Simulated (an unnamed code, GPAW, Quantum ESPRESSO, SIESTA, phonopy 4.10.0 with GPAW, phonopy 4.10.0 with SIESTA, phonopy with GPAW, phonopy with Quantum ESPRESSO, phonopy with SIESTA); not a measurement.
# WS2 (P-6m2): modes at Γ in several programs, part 3 of 3

Is this structure of WS2 (P-6m2) stable at the zone centre, and do the programs agree?

unnamed code; DFT LDA, scalar-relativistic, plane waves, PAW (first level; the others are named where they enter).

So far, highest optical zone-centre mode (no LO-TO term) (cm⁻¹): step 5 (linear response in the unnamed code, LDA) 443; step 8 (from forces to phonons, Quantum ESPRESSO LDA) 443.

## 12. From forces to phonons, GPAW LDA

Level of this step: DFT LDA, scalar-relativistic, plane waves, GPAW PAW setups (phonopy 4.10.0 with GPAW).

Contents of phonons.py:

```python
import numpy as np
import phonopy

ph = phonopy.load('phonopy_disp.yaml', produce_fc=False, is_nac=False)
f = np.load('forces.npy')
ph.forces = f - f.mean(axis=1, keepdims=True)
ph.produce_force_constants()
ph.symmetrize_force_constants()
ph.run_qpoints([[0, 0, 0]])
print('THz', np.round(ph.qpoints.frequencies[0], 3))
ph.set_irreps([0, 0, 0], degeneracy_tolerance=0.05)
ph.show_irreps()
```

Started as:

```bash
$ python phonons.py
```

What it wrote:

```text
THz [-0.    -0.     0.     8.953  8.953 10.8   10.8   12.631 13.245]

-------------------------------
  Irreducible representations
-------------------------------
q-point: [0. 0. 0.]
Point group: -6m2
Point group at q-point: -6m2

Original rotation matrices:

     1         2         3         4         5         6
 --------  --------  --------  --------  --------  --------
  1  0  0  -1  1  0   0 -1  0   1  0  0  -1  1  0   0 -1  0
  0  1  0  -1  0  0   1 -1  0   0  1  0  -1  0  0   1 -1  0
  0  0  1   0  0 -1   0  0  1   0  0 -1   0  0  1   0  0 -1

     7         8         9        10        11        12
 --------  --------  --------  --------  --------  --------
  0 -1  0   1  0  0  -1  1  0   0 -1  0   1  0  0  -1  1  0
 -1  0  0   1 -1  0   0  1  0  -1  0  0   1 -1  0   0  1  0
  0  0 -1   0  0  1   0  0 -1   0  0  1   0  0 -1   0  0  1

Transformation matrix:

 1.000  0.000  0.000
 0.000  1.000  0.000
 0.000  0.000  1.000

Rotation matrices after transformation matrix:

     E        S3        C3        sgh       C3        S3
 --------  --------  --------  --------  --------  --------
  1  0  0  -1  1  0   0 -1  0   1  0  0  -1  1  0   0 -1  0
  0  1  0  -1  0  0   1 -1  0   0  1  0  -1  0  0   1 -1  0
  0  0  1   0  0 -1   0  0  1   0  0 -1   0  0  1   0  0 -1

    C'2       sgv       C'2       sgv       C'2       sgv
 --------  --------  --------  --------  --------  --------
  0 -1  0   1  0  0  -1  1  0   0 -1  0   1  0  0  -1  1  0
 -1  0  0   1 -1  0   0  1  0  -1  0  0   1 -1  0   0  1  0
  0  0 -1   0  0  1   0  0 -1   0  0  1   0  0 -1   0  0  1

Character table:

  1 (  -0.000): Not found. Try adjusting tolerance value in IRREPS.
    ( 3,   0.0) ( 2, 180.0) ( 0,   0.0) ( 1,   0.0) ( 0,   0.0) ( 2, 180.0)
    ( 1, 180.0) ( 1,   0.0) ( 1, 180.0) ( 1,   0.0) ( 1, 180.0) ( 1,   0.0)

  4 (   8.953): E''
    ( 2,   0.0) ( 1,   0.0) ( 1, 180.0) ( 2, 180.0) ( 1, 180.0) ( 1,   0.0)
    ( 0,   0.0) ( 0,   0.0) ( 0,   0.0) ( 0,   0.0) ( 0,   0.0) ( 0,   0.0)

  6 (  10.800): E'
    ( 2,   0.0) ( 1, 180.0) ( 1, 180.0) ( 2,   0.0) ( 1, 180.0) ( 1, 180.0)
    ( 0,   0.0) ( 0,   0.0) ( 0,   0.0) ( 0,   0.0) ( 0,   0.0) ( 0,   0.0)

  8 (  12.631): A1'
    ( 1,   0.0) ( 1,   0.0) ( 1,   0.0) ( 1,   0.0) ( 1,   0.0) ( 1,   0.0)
    ( 1,   0.0) ( 1,   0.0) ( 1,   0.0) ( 1,   0.0) ( 1,   0.0) ( 1,   0.0)

  9 (  13.245): A2''
    ( 1,   0.0) ( 1, 180.0) ( 1,   0.0) ( 1, 180.0) ( 1,   0.0) ( 1, 180.0)
    ( 1, 180.0) ( 1,   0.0) ( 1, 180.0) ( 1,   0.0) ( 1, 180.0) ( 1,   0.0)
```

Worked out from the results:

- highest optical zone-centre mode (no LO-TO term): 441.8 cm⁻¹
- lowest optical zone-centre mode: 298.6 cm⁻¹

No LO-TO term; unit eigenvectors of the mass-weighted matrix. The modes at Γ (shares of kinetic energy by element, %):

```csv
mode,frequency (cm⁻¹),W %,S %
1,0.0,74,26
2,0.0,74,26
3,0.0,74,26
4,298.7,0,100
5,298.7,0,100
6,360.3,26,74
7,360.3,26,74
8,421.3,0,100
9,441.8,26,74
```

The highest optical mode goes from 442.7 cm⁻¹ in the first level to 441.8 cm⁻¹ in the same cell.

## 13. Side by side: unnamed-code LDA and GPAW LDA 400

Modes are paired by rank here, not by symmetry.

Numbers from this step:

- root-mean-square difference: 0.64 cm⁻¹
- largest difference: 0.92 cm⁻¹

Mode numbers are those of the first run; the acoustic modes at Γ are left out. Frequencies side by side, by row:

```csv
q (reciprocal lattice),mode,unnamed-code LDA (cm⁻¹),GPAW LDA 400 (cm⁻¹)
0 0 0,4,299.4,298.6
0 0 0,5,299.4,298.6
0 0 0,6,360.8,360.3
0 0 0,7,360.8,360.3
0 0 0,8,421.2,421.3
0 0 0,9,442.7,441.8
```

The largest difference on the solved modes is 0.92 cm⁻¹, 0.21 % of the first level's highest frequency.

## 14. Atoms to rest in the given cell, SIESTA LDA TZP

The cell is kept, and the atoms are brought to rest at this level, so that the force constants belong to its own geometry. Strictly confined atomic orbitals (TZP) keep the basis small; forces then carry an error of the basis and a ripple from the real-space grid.

This step: DFT LDA, numerical atomic orbitals (TZP), PseudoDojo norm-conserving pseudopotentials converted to PSML (SIESTA 5.4.2).

Contents of relax.py:

```python
import os
import numpy as np
from ase.io import read, write
from ase.units import Rydberg
from ase.calculators.siesta import Siesta
from ase.calculators.siesta.parameters import Species
from ase.constraints import FixSymmetry
from ase.optimize import BFGS

def calculator(label):
    return Siesta(label='siesta', directory=label, command='mpirun -n 2 siesta < PREFIX.fdf > PREFIX.out', xc='PW92', basis_set='TZP',
                  energy_shift=0.01 * Rydberg, mesh_cutoff=300 * Rydberg, spin='non-polarized', pseudo_path=os.path.abspath('pseudo'), symlink_pseudos=True,
                  species=[Species(symbol=e, basis_set='TZP', pseudopotential=e + '.psml') for e in ['W', 'S']],
                  fdf_arguments={'kgrid.MonkhorstPack': ['9 0 0 0.0', '0 9 0 0.0', '0 0 2 0.0'], 'SCF.DM.Tolerance': 1e-6, 'MaxSCFIterations': 200, 'SCF.MustConverge': True,
                                 'ElectronicTemperature': '0.01 eV', 'SCF.Mixer.Weight': 0.2, 'SCF.Mixer.History': 8, 'Diag.ParallelOverK': True})

atoms = read('POSCAR')
atoms.set_constraint(FixSymmetry(atoms, symprec=1e-3))
atoms.calc = calculator('relax')
opt = BFGS(atoms, trajectory='relax.traj')
if not opt.run(fmax=0.002, steps=80):
    raise RuntimeError('relaxation not converged')
print('cell', atoms.cell.cellpar().round(4), 'volume per atom', round(atoms.get_volume() / len(atoms), 4))
```

Contents of POSCAR:

```
W  S 
 1.0000000000000000
     3.1252723196916357    0.0000000000000000    0.0000000000000000
    -1.5626361598458178    2.7065652225972783    0.0000000000000000
     0.0000000000000000    0.0000000000000000   16.9528581661015600
 W   S  
   1   2
Direct
  0.3333333333333333  0.6666666666666666  0.0000000000000000
  0.6666666666666666  0.3333333333333333  0.9079460438452869
  0.6666666666666666  0.3333333333333333  0.0920539561547132
```

Started as:

```bash
$ python relax.py
```

What it wrote:

```text
[clock times left out]
Step          Energy          fmax
BFGS:    0    -2668.862036        0.160233
BFGS:    1    -2668.862660        0.111580
BFGS:    2    -2668.863262        0.003040
BFGS:    3    -2668.863262        0.000427
cell [  3.1253   3.1253  16.9529  90.      90.     120.    ] volume per atom 47.8
```

Hardware: 2 MPI ranks of Arm Neoverse V2, shared host.

The steps of the relaxation:

```csv
step,energy less that of the first step (eV),largest force (eV/Å)
1,0.0000,0.1602
2,-0.0006,0.1116
3,-0.0012,0.0030
4,-0.0012,0.0004
```

The relaxed structure:

```cif
data_structure
_symmetry_space_group_name_H-M 'P 1'
_symmetry_Int_Tables_number 1
_cell_length_a 3.1253
_cell_length_b 3.1253
_cell_length_c 16.9529
_cell_angle_alpha 90.000
_cell_angle_beta 90.000
_cell_angle_gamma 120.000
_cell_volume 143.40
loop_
_atom_site_label
_atom_site_type_symbol
_atom_site_fract_x
_atom_site_fract_y
_atom_site_fract_z
_atom_site_occupancy
W1 W 0.33333 0.66667 0.00000 1
S2 S 0.66667 0.33333 0.90749 1
S3 S 0.66667 0.33333 0.09251 1
```

The free energy falls by 0.4 meV an atom, and the optimiser's largest gradient ends at 4.3e-4 eV/Å.

## 15. Displaced cells, SIESTA LDA TZP

Contents of forces.py:

```python
import os
import numpy as np
from ase.io import read, write
from ase.units import Rydberg
from ase.calculators.siesta import Siesta
from ase.calculators.siesta.parameters import Species
from glob import glob

def calculator(label):
    return Siesta(label='siesta', directory=label, command='mpirun -n 2 siesta < PREFIX.fdf > PREFIX.out', xc='PW92', basis_set='TZP',
                  energy_shift=0.01 * Rydberg, mesh_cutoff=300 * Rydberg, spin='non-polarized', pseudo_path=os.path.abspath('pseudo'), symlink_pseudos=True,
                  species=[Species(symbol=e, basis_set='TZP', pseudopotential=e + '.psml') for e in ['W', 'S']],
                  fdf_arguments={'kgrid.MonkhorstPack': ['9 0 0 0.0', '0 9 0 0.0', '0 0 2 0.0'], 'SCF.DM.Tolerance': 1e-6, 'MaxSCFIterations': 200, 'SCF.MustConverge': True,
                                 'ElectronicTemperature': '0.01 eV', 'SCF.Mixer.Weight': 0.2, 'SCF.Mixer.History': 8, 'Diag.ParallelOverK': True})

forces = []
for name in sorted(glob('POSCAR-*')):
    atoms = read(name, format='vasp')
    atoms.calc = calculator(name.replace('POSCAR', 'disp'))
    forces.append(atoms.get_forces())
    print(name, 'energy', round(atoms.get_potential_energy(), 6), 'eV  largest force', round(float(abs(forces[-1]).max()), 5), 'eV/A', flush=True)
np.save('forces.npy', np.array(forces))
```

Contents of POSCAR:

```
W  S 
 1.0000000000000000
     3.1252722967992734    0.0000000000000000    0.0000000000000000
    -1.5626361733996368    2.7065651883381543    0.0000000000000000
     0.0000000000000000    0.0000000000000000   16.9528582000000014
 W   S  
   1   2
Direct
  0.3333333333333333  0.6666666666666666  0.0000000000000000
  0.6666666666666666  0.3333333333333333  0.9074927000000000
  0.6666666666666666  0.3333333333333333  0.0925073000000000
```

Contents of displace.py:

```python
import phonopy
from phonopy.interface.calculator import read_crystal_structure, write_supercells_with_displacements

cell, info = read_crystal_structure('POSCAR', interface_mode='vasp')
ph = phonopy.Phonopy(cell, supercell_matrix=[1, 1, 1], primitive_matrix='P')
ph.generate_displacements(distance=0.03)
write_supercells_with_displacements('vasp', ph.supercell, ph.supercells_with_displacements)
ph.save('phonopy_disp.yaml')
print(len(ph.supercells_with_displacements), 'displaced supercells of', len(ph.supercell), 'atoms')
```

Started as:

```bash
$ python displace.py
$ python forces.py
```

What it wrote:

```text
POSCAR-001 energy -2668.848197 eV  largest force 1.00453 eV/A
POSCAR-002 energy -2668.854914 eV  largest force 0.56093 eV/A
POSCAR-003 energy -2668.8547 eV  largest force 0.56344 eV/A
```

Hardware: 2 MPI ranks.

The largest force components lie between 0.56 and 1.0 eV/Å.

## 16. From forces to phonons, SIESTA LDA TZP

phonons.py is that of step 12.

Started as:

```bash
$ python phonons.py
```

What it wrote:

```text
THz [ 0.     0.     0.     9.012  9.012 10.762 10.762 12.669 13.234]

-------------------------------
  Irreducible representations
-------------------------------
q-point: [0. 0. 0.]
Point group: -6m2
Point group at q-point: -6m2

Original rotation matrices:

     1         2         3         4         5         6
 --------  --------  --------  --------  --------  --------
  1  0  0  -1  1  0   0 -1  0   1  0  0  -1  1  0   0 -1  0
  0  1  0  -1  0  0   1 -1  0   0  1  0  -1  0  0   1 -1  0
  0  0  1   0  0 -1   0  0  1   0  0 -1   0  0  1   0  0 -1

     7         8         9        10        11        12
 --------  --------  --------  --------  --------  --------
[...]
Transformation matrix:

 1.000  0.000  0.000
 0.000  1.000  0.000
 0.000  0.000  1.000

Rotation matrices after transformation matrix:

     E        S3        C3        sgh       C3        S3
 --------  --------  --------  --------  --------  --------
[...]
C'2       sgv       C'2       sgv       C'2       sgv
 --------  --------  --------  --------  --------  --------
[...]
-1  0  0   1 -1  0   0  1  0  -1  0  0   1 -1  0   0  1  0
  0  0 -1   0  0  1   0  0 -1   0  0  1   0  0 -1   0  0  1

Character table:

  1 (   0.000): Not found. Try adjusting tolerance value in IRREPS.
    ( 3,   0.0) ( 2, 180.0) ( 0,   0.0) ( 1,   0.0) ( 0,   0.0) ( 2, 180.0)
    ( 1, 180.0) ( 1,   0.0) ( 1, 180.0) ( 1,   0.0) ( 1, 180.0) ( 1,   0.0)

  4 (   9.012): E''
    ( 2,   0.0) ( 1,   0.0) ( 1, 180.0) ( 2, 180.0) ( 1, 180.0) ( 1,   0.0)
[...]
6 (  10.762): E'
[...]
8 (  12.669): A1'
[...]
9 (  13.234): A2''
    ( 1,   0.0) ( 1, 180.0) ( 1,   0.0) ( 1, 180.0) ( 1,   0.0) ( 1, 180.0)
    ( 1, 180.0) ( 1,   0.0) ( 1, 180.0) ( 1,   0.0) ( 1, 180.0) ( 1,   0.0)
```

Numbers from this step:

```yaml
highest_optical_zone_centre_mode_no_lo_to_term: 441.4 cm⁻¹
lowest_optical_zone_centre_mode: 300.6 cm⁻¹
```

No LO-TO term; unit eigenvectors of the mass-weighted matrix. Modes at Γ, with each element's share of the kinetic energy:

```csv
mode,frequency (cm⁻¹),W %,S %
1,0.0,74,26
2,0.0,74,26
3,0.0,74,26
4,300.6,0,100
5,300.6,0,100
6,359.0,26,74
7,359.0,26,74
8,422.6,0,100
9,441.4,26,74
```

The highest optical mode goes from 442.7 cm⁻¹ in the first level to 441.4 cm⁻¹ in the same cell.

## 17. The two compared: unnamed-code LDA and SIESTA LDA TZP

Modes are paired by rank here, not by symmetry.

Worked out from the results:

| Item | Value |
| --- | --- |
| root-mean-square difference | 1.45 cm⁻¹ |
| largest difference | 1.75 cm⁻¹ |

Mode numbers are those of the first run; the acoustic modes at Γ are left out. Frequencies side by side, by row:

```csv
q (reciprocal lattice),mode,unnamed-code LDA (cm⁻¹),SIESTA LDA TZP (cm⁻¹)
0 0 0,4,299.4,300.6
0 0 0,5,299.4,300.6
0 0 0,6,360.8,359
0 0 0,7,360.8,359
0 0 0,8,421.2,422.6
0 0 0,9,442.7,441.4
```

The largest difference on the solved modes is 1.75 cm⁻¹, 0.40 % of the first level's highest frequency.

## 18. The ladder

Results are set side by side.

Optical modes at the zone centre, no LO-TO term. Levels:

```csv
level,volume (Å³/atom),highest (cm⁻¹),median (cm⁻¹),lowest optical (cm⁻¹),imaginary modes,CPU time (s)
unnamed-code LDA,47.8,442.7,360.8,299.4,0,113.5
Quantum ESPRESSO LDA GBRV ultrasoft 40,47.8,443.1,361.2,299.8,0,-
GPAW LDA 400,47.8,441.8,360.3,298.6,0,-
SIESTA LDA TZP,47.8,441.4,359,300.6,0,-
```

The highest mode spans 441.4 to 443.1 cm⁻¹ over the rows.

## 19. What came out

```yaml
space_group_after_relaxation: P-6m2
volume_per_atom: 47.8 Å³
gap_on_the_k_mesh: 1.99 eV
highest_and_lowest_optical_mode_dft_lda: 443 and 299 cm⁻¹
highest_and_lowest_optical_mode_quantum_espresso_lda_gbrv_ultrasoft_40: 443 and 300 cm⁻¹
highest_and_lowest_optical_mode_gpaw_lda_400: 442 and 299 cm⁻¹
highest_and_lowest_optical_mode_siesta_lda_tzp: 441 and 301 cm⁻¹
highest_optical_zone_centre_mode_no_lo_to_term_first_level: 442.7 cm⁻¹
```

In words: With unnamed-code LDA the optical modes of WS2 at the zone centre run from 299 to 443 cm⁻¹, so it is stable at Γ. Without the LO-TO term the highest polar mode is the transverse one. In the first level's cell, Quantum ESPRESSO LDA GBRV ultrasoft 40 misses unnamed-code LDA by 0.088 %, and SIESTA LDA TZP, the farthest, misses it by 0.33 % of its highest frequency (root mean square). Of the further levels Quantum ESPRESSO LDA GBRV ultrasoft 40 and GPAW LDA 400 stand closest, 0.23 % apart by the same measure. The unnamed code's log warns that its response is not converged in the k mesh. Where modes are paired by rank, a crossing of modes can hide larger changes than these shares show. No row of the table has an imaginary mode at the zone centre; other wavevectors were not solved. No LO-TO term was added to the displaced-cell results, so polar modes near Γ lack their splitting. These are harmonic frequencies at zero temperature: anharmonic shifts and linewidths and thermal expansion are left out. Spin-orbit coupling is left out, which can matter for the heavy elements here. The unnamed code's log warns that force constants on this k mesh are to be taken as unconverged. The structure comes from a database and need not be the phase that is stable at ambient conditions.

[Host names and launcher messages were left out of these logs when they were recorded.]

[Logs are printed without paths, hosts, clocks, repeated set-up lines and the standing remarks that a program may print on its own settings, such as how far it seeks lower states.]

[Hosts, paths, dates, database ids (printed as entryN), source tags and the programs' standing remarks are cut or masked in the printed files.]

[This study's Quantum ESPRESSO runs used version 7.5.]
